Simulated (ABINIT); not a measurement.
Mg2Ge (Fm-3m), treated twice.

The database entry behind the starting cell differs from later determinations by our own check (0.1 to 0.3 % short, probably kX units), so it need not match the best structure at ambient conditions.

It takes space group Fm-3m (No. 225, cubic). The conventional cell has a = 6.378 Å, b = 6.378 Å, c = 6.378 Å, α = 90.00°, β = 90.00°, γ = 90.00°. Nearest to Mg lie 4 Ge at 2.76 Å. Nearest to Ge lie 8 Mg at 2.76 Å. Farther neighbours are not listed.

```xyz
3
Lattice="0.0000 3.1890 3.1890 3.1890 0.0000 3.1890 3.1890 3.1890 0.0000" Properties=species:S:1:pos:R:3 pbc="T T T"
Mg    1.5945    1.5945    1.5945
Mg    4.7835    4.7835    4.7835
Ge    0.0000    0.0000    0.0000
```

The cell and positions come from the Crystallography Open Database and are kept as given unless a step says otherwise.

The first (ABINIT, G0W0 on PBE, norm-conserving files, 4×4×4 mesh, 142 bands, screening to 130.6 eV, Godby-Needs plasmon pole) moved the gap on the mesh from 0.13 eV to 0.45 eV.

What gap does the second give (ABINIT, evGW0 on PBE, norm-conserving files, 4×4×4 mesh, 142 bands, screening to 130.6 eV, Godby-Needs plasmon pole, carried to self-consistency)?

0.49 eV, that is +0.05 eV from the first. Updating the levels in G widens the gap a little.

The 4×4×4 mesh is coarse for this cell, which bears on the long-range parts of exchange and screening.

The RPA ε∞ on this mesh reaches over 25; with a narrow direct gap a coarse mesh can overstate it, and the correction is then too small.

Wall times in the study that this comes from, which may hold more runs than are used here (ABINIT, PBE, Mg2Ge, 3 atoms, cutoff 56 Ha), all on 4 MPI ranks of Intel Xeon 6975P-C (Granite Rapids), shared host:

| run | k-mesh | bands | screening cutoff | frequencies | runs | wall time |
| --- | --- | --- | --- | --- | --- | --- |
| SCF | 6×6×6 | – | – | – | 1 | 28 s |
| states at fixed density | 4×4×4 | 156 | – | – | 1 | 87 s |
| screening | 4×4×4 | 142 | 4.8 Ha | plasmon pole | 1 | 2.1 min |
| G0W0 self-energy | 4×4×4 | 142 | 4.8 Ha | plasmon pole | 1 | 15 s |
| evGW0 self-energy, one cycle | 4×4×4 | 142 | 4.8 Ha | plasmon pole | 3 | 2.2 min each |

Each time is that of one step. Some steps read the files of earlier runs, which need not all be listed here.

[Paths, hosts, dates, memory and timing lines, banners, echoed tables and standing remarks are left out of the program output.]

[Logs are printed without paths, hosts, clocks, repeated set-up lines and the standing remarks that a program may print on its own settings, such as how far it seeks lower states.]

[Runs of the session that timed out or met a known fault of the program may be left out.]

[Hosts, paths, dates, database ids (printed as entryN), source tags and the programs' standing remarks are cut or masked in the printed files.]

[G0W0 gaps are taken among the corrected bands and points alone; a level outside them can change the order at an edge.]

[Where the unnamed code stands beside ABINIT at settings called matched, ABINIT's density can come from a denser mesh and the files from another edition; pairs whose starting gaps differed by over 0.03 eV were left out, so agreement reads better than it is.]
